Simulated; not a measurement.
Computed results, one entry a study.

**F_O (site 2) in VO2F from one Python script**

The cell holds 64 atoms: 16 V, 31 O and 17 F. Cell: a = 10.492 Å, b = 10.492 Å, c = 10.359 Å, α = 119.4°, β = 119.4°, γ = 58.5°. It derives from VO2F (space group Cc). Nearest the centre at fractional (0.569, 0.726, 0.554): F61 at 0.19 Å, V58 at 1.66 Å, V17 at 2.26 Å, F64 at 2.56 Å, O46 at 2.63 Å, O20 at 2.65 Å, F63 at 2.66 Å, O62 at 2.70 Å.

```
method           : plane-wave PAW DFT, PBEsol; Python script: charge states of a defect supercell, host, and levels with image-charge correction and alignment
program          : unnamed code
settings         : 1x1x1 shifted 0.25 0.25 0.25 k-mesh, twin task dl-9f1bec99ef14336f
cost             : 1 run, 14 min in all on 4 threads of Arm Neoverse V2, shared host (the runs of this entry)
notes            : Only the listed charges were run, so further levels can’t show. Keep in mind: one k-point off the zone centre stands for the whole zone; PBEsol makes the gap too small and tends to spread out bound carriers; where a gas molecule sets a chemical potential or the host’s formation energy, its binding is uncorrected.
gap of the host  : 1.57 eV
level (plus 1/0) : 1.41 eV from the valence top
```

Between neighbouring charges the script places (+1/0) at 1.41 eV above the valence top, in a gap of 1.57 eV. The image-charge corrections reach 0.02 eV. It also warns that far atoms have moved.

[Logs are printed without paths, hosts, clocks, repeated set-up lines and the standing remarks that a program may print on its own settings, such as how far it seeks lower states.]

[Hosts, paths, dates, database ids (printed as entryN), source tags and the programs' standing remarks are cut or masked in the printed files.]
